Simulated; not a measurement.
# Charge state 0 of V_Mg in MgO (Fm-3m), part 3 of 3

Aim: the structure, spin and electronic states of V_Mg in MgO (Fm-3m) with charge 0. The model is a cell of 64 host atoms with 1 Mg taken out.

Plane-wave PAW DFT, PBEsol; relaxation and single points of a defect supercell.

So far: The starting structure; Relaxing the atoms, PBEsol; Levels and charges at this geometry.

### 4. One more run at this charge

Level of this step: plane-wave PAW DFT, PBEsol; relaxation of a defect supercell at fixed charge, one choice changed.

The first relaxation is repeated from another random start, with a change in its input.

File q0_M2.try0/input.yaml:

```yaml
crystal:
  lattice:
    - [8.42797294, 0.0, 0.0]
    - [0.0, 8.42797294, 0.0]
    - [0.0, 0.0, 8.42797294]
  atoms:
    - { symbol: Mg, position: [0.0, 0.0, 0.0] }
    - { symbol: Mg, position: [0.0, 0.25, 0.25] }
[... 9 atom lines left out ...]
    - { symbol: Mg, position: [0.25, 0.25, 0.5] }
[... 6 atom lines left out ...]
    - { symbol: Mg, position: [0.25, 0.5, 0.25] }
[... 8 atom lines left out ...]
    - { symbol: Mg, position: [0.25, 0.75, 0.5] }
[... 2 atom lines left out ...]
    - { symbol: O, position: [0.25, 0.5, 0.5] }
[... 2 atom lines left out ...]
    - { symbol: Mg, position: [0.5, 0.25, 0.25] }
[... 7 atom lines left out ...]
    - { symbol: Mg, position: [0.5, 0.25, 0.75] }
[... 1 atom line left out ...]
    - { symbol: Mg, position: [0.75, 0.25, 0.5] }
[... 1 atom line left out ...]
    - { symbol: O, position: [0.5, 0.25, 0.5] }
[... 6 atom lines left out ...]
    - { symbol: O, position: [0.5, 0.5, 0.25] }
[... 6 atom lines left out ...]
    - { symbol: O, position: [0.5, 0.5, 0.75] }
    - { symbol: O, position: [0.5, 0.75, 0.5] }
    - { symbol: O, position: [0.75, 0.5, 0.5] }
    - { symbol: O, position: [0.75, 0.75, 0.75] }
  host:
    repeats: [2, 2, 2]
    atoms:
      - { symbol: Mg, position: [0.0, 0.0, 0.0] }
      - { symbol: Mg, position: [0.0, 0.5, 0.5] }
      # ... 6 more atoms of the perfect host
basis:
  ecutwfc: 420
  xc_grid: 2
hamiltonian:
  xc: pbesol
kpoints:
  mp_grid: { grid: [1, 1, 1] }
magnetization:
  spin_polarized: true
  initial_magnetization: 2
  spin_locking: { lock_magnetization: hard }
scf:
  occupations: { method: fermi_dirac, width: 0.01 }
  max_iter: 60
output:
  forces: true
  charged_corrections:
    epsilon: 3.25
    static_epsilon: 10.36
    defect_position: [0.5, 0.5, 0.5]
relax:
  f_tol: 0.1
  max_steps: 40
  random_displacement: { amplitude: 0.05, seed: 9999 }
```

Command:

```console
> dft run input.yaml --threads 4 --pin off --max-ram 9420MiB --backend cpu --events-out ev --progress --plain --runs-dir out
```

Numbers of over 12 decimals in the logs are rounded to 6 here.

The program printed:

```text
[...]
Crystal: 63 atoms, lattice volume = 598.645 Å³
Basis set: ecut = 420 eV, 11753 PW (Γ), exchange–correlation on 120×120×120 points (8 copies of the dense FFT grid, shifted against one another)
Bands: 315, of which v1, the nominal top of the filled ones, is band 251 counted from 1 (250 counted from 0)
Symmetry: 1 space group operations
k-points: 1
[...]
Starting moments: Σ|m| = 2 μB on 63 of 63 sites
[...]
SCF iter   1: F=—  HF=-77308.392481 eV  |F-HF|=—  |Δ(HF+E_count)|=         —  Δρ=4.62e-2 (↑3.35e-2 ↓4.62e-2)  dr2=2.27e1  dr2_m=8.43e-1  M=2.000 μB ∫|m|=2.088 μB  β_m=0.30  ethr=3.10e-3  ⟨swp⟩=6.0  Hψ=2706  notcnv=0  defer=19
[...]
SCF iter  27: F=-77304.962411 eV  HF=-77304.962414 eV  |F-HF|=2.86e-6  |Δ(HF+E_count)|=   3.22e-7  Δρ=2.10e-5 (↑7.86e-6 ↓2.10e-5)  dr2=3.76e-6  dr2_m=5.73e-7  M=2.000 μB ∫|m|=2.164 μB  ethr=1.93e-9  ⟨swp⟩=2.0  Hψ=1140  notcnv=0
SCF 1 converged in 27 iterations: F = -77304.962411 eV  dr2 = 3.76e-6
[...]
relax step   1: F+E_penalty+E_count = -77304.96241083 eV  Δ(F+E_penalty+E_count) = +0.000e0 eV  max|allowed force component| = 1.559e0 eV/Å  Δτ_max = 0.0000 Å  (27 SCF iters, dr2 threshold 1.00e-4 eV, accepted)
[...]
relax step   2: F+E_penalty+E_count = -77306.23154185 eV  Δ(F+E_penalty+E_count) = -1.269e0 eV  max|allowed force component| = 8.430e-1 eV/Å  Δτ_max = 0.0893 Å  (19 SCF iters, dr2 threshold 1.00e-4 eV, accepted)
[...]
[... 11 atoms left out ...]
  atom  31  O      0.01439056     0.00226206    -0.00215092
  [... 10 atoms left out ...]
  atom  42  Mg     0.00186787     0.00286102    -0.00321021
  [... 1 atom left out ...]
  atom  44  Mg    -0.00060718    -0.00752672     0.00067710
  [... 1 atom left out ...]
  atom  46  O     -0.00140164     0.01982075     0.00159791
  [... 6 atoms left out ...]
  atom  53  O     -0.00009791    -0.00221499     0.01563347
  [... 6 atoms left out ...]
  atom  60  O     -0.00067864    -0.00065529    -0.01983730
  atom  61  O     -0.00138083    -0.01784765     0.00164699
  atom  62  O     -0.01657130     0.00243442    -0.00093750
  [... 1 atom left out ...]
  max |Σ_I F_I| component: 6.26e-5 eV/Å
--- Band table (eV) ---
[...]
--- Relaxed structure (4 steps of the walk, 4 accepted, 0 SCFs on fresh bases) ---
  F+E_penalty+E_count = -77306.87877372 eV   max|allowed force component| = 1.984e-2 eV/Å
  atoms:
    - { symbol: Mg, position: [0.000615, -0.000843, -0.000302] }
    - { symbol: Mg, position: [0.000621, 0.250119, 0.250654] }
    [... 9 atoms left out ...]
    - { symbol: Mg, position: [0.256529, 0.255056, 0.499699] }
    [... 6 atoms left out ...]
    - { symbol: Mg, position: [0.256444, 0.499167, 0.255566] }
    [... 11 atoms left out ...]
    - { symbol: O, position: [0.236706, 0.499138, 0.499708] }
    [... 10 atoms left out ...]
    - { symbol: Mg, position: [0.500613, 0.254994, 0.743857] }
    [... 1 atom left out ...]
    - { symbol: Mg, position: [0.744715, 0.255129, 0.499683] }
    [... 1 atom left out ...]
    - { symbol: O, position: [0.500634, 0.235229, 0.499683] }
    [... 6 atoms left out ...]
    - { symbol: O, position: [0.500625, 0.499172, 0.235803] }
    [... 6 atoms left out ...]
    - { symbol: O, position: [0.500639, 0.499154, 0.763592] }
    - { symbol: O, position: [0.500634, 0.763082, 0.499679] }
    - { symbol: O, position: [0.764562, 0.499138, 0.499695] }
    [... 1 atom left out ...]
[key lines of the parts left out:]
SCF converged after 10 iterations
Magnetization: 2.0000 μB (252.0000 up, 250.0000 down)
Free energy (F): -77306.878774 eV
Fermi energy:    7.757741 (↑ 10.014474, ↓ 7.757740) eV
```

Wall time 44 s (4 threads of Arm Neoverse V2, shared host); peak memory 1.3 GiB.

What was changed: loose forces. The energy stays within 0.1 meV, so this change doesn't matter here.

From the caveats of place-levels on the PBEsol run of this state at the zone centre alone, each cut to its opening words:

- charge 0 (2 μB): its only k-point is the zone centre, where a defect's energies can be off by tenths of an eV or more
- charge 0 (2 μB): flagged: stability check not made

### 5. Results

```json
{
 "charge": "0",
 "total moment": "2.00 μB, locked in the input",
 "energy gained in the first finished relaxation of this state as set up": "1.75 eV, from the randomly displaced start",
 "largest displacement from the ideal sites": "0.12 Å",
 "atoms nearest to the centre": "O 2.22, O 2.22, O 2.22, O 2.23, O 2.23, O 2.23 Å",
 "states at the filling edge": "filled in part",
 "largest moment in an atom's sphere": "0.11 μB on O31; 5 others come within a tenth of that"
}
```

In words: At charge 0 the cell relaxes by 1.75 eV from its start (a figure that depends in part on that start) in its first finished relaxation; after the last one (PBEsol) atoms stand up to 0.12 Å from the ideal sites. place-levels (PBEsol) holds charge 0 at 2 μB. The energy fell by 1.753 eV from the randomly displaced start; against the sites as typed, O61 ends farthest off, by 0.12 Å, once the mean shift is taken out. Under PBEsol at the zone centre alone, some levels at the filling edge are filled in part, under a smearing of 0.01 eV. Under PBEsol the spin or a carrier reads as spread out; as far as it is, those hyperfine couplings shrink as the cell grows and aren't those of a centre alone. What this leaves open: sampling at the zone centre alone can move energies of charged and open-shell states by tenths of an eV or more in cells of this size; the images are only 8.4 Å apart; PBEsol makes the gap too small and tends to spread out bound carriers.

[Logs are printed without paths, hosts, clocks, repeated set-up lines and the standing remarks that a program may print on its own settings, such as how far it seeks lower states.]

[Hosts, paths, dates, database ids (printed as entryN), source tags and the programs' standing remarks are cut or masked in the printed files.]

[A defect's name tells the site on which it was built; relaxed atoms can leave that site.]

[For some hosts the program warned that the k-mesh of the response run may be too coarse for force constants and the static dielectric constant; such warnings are not shown here.]
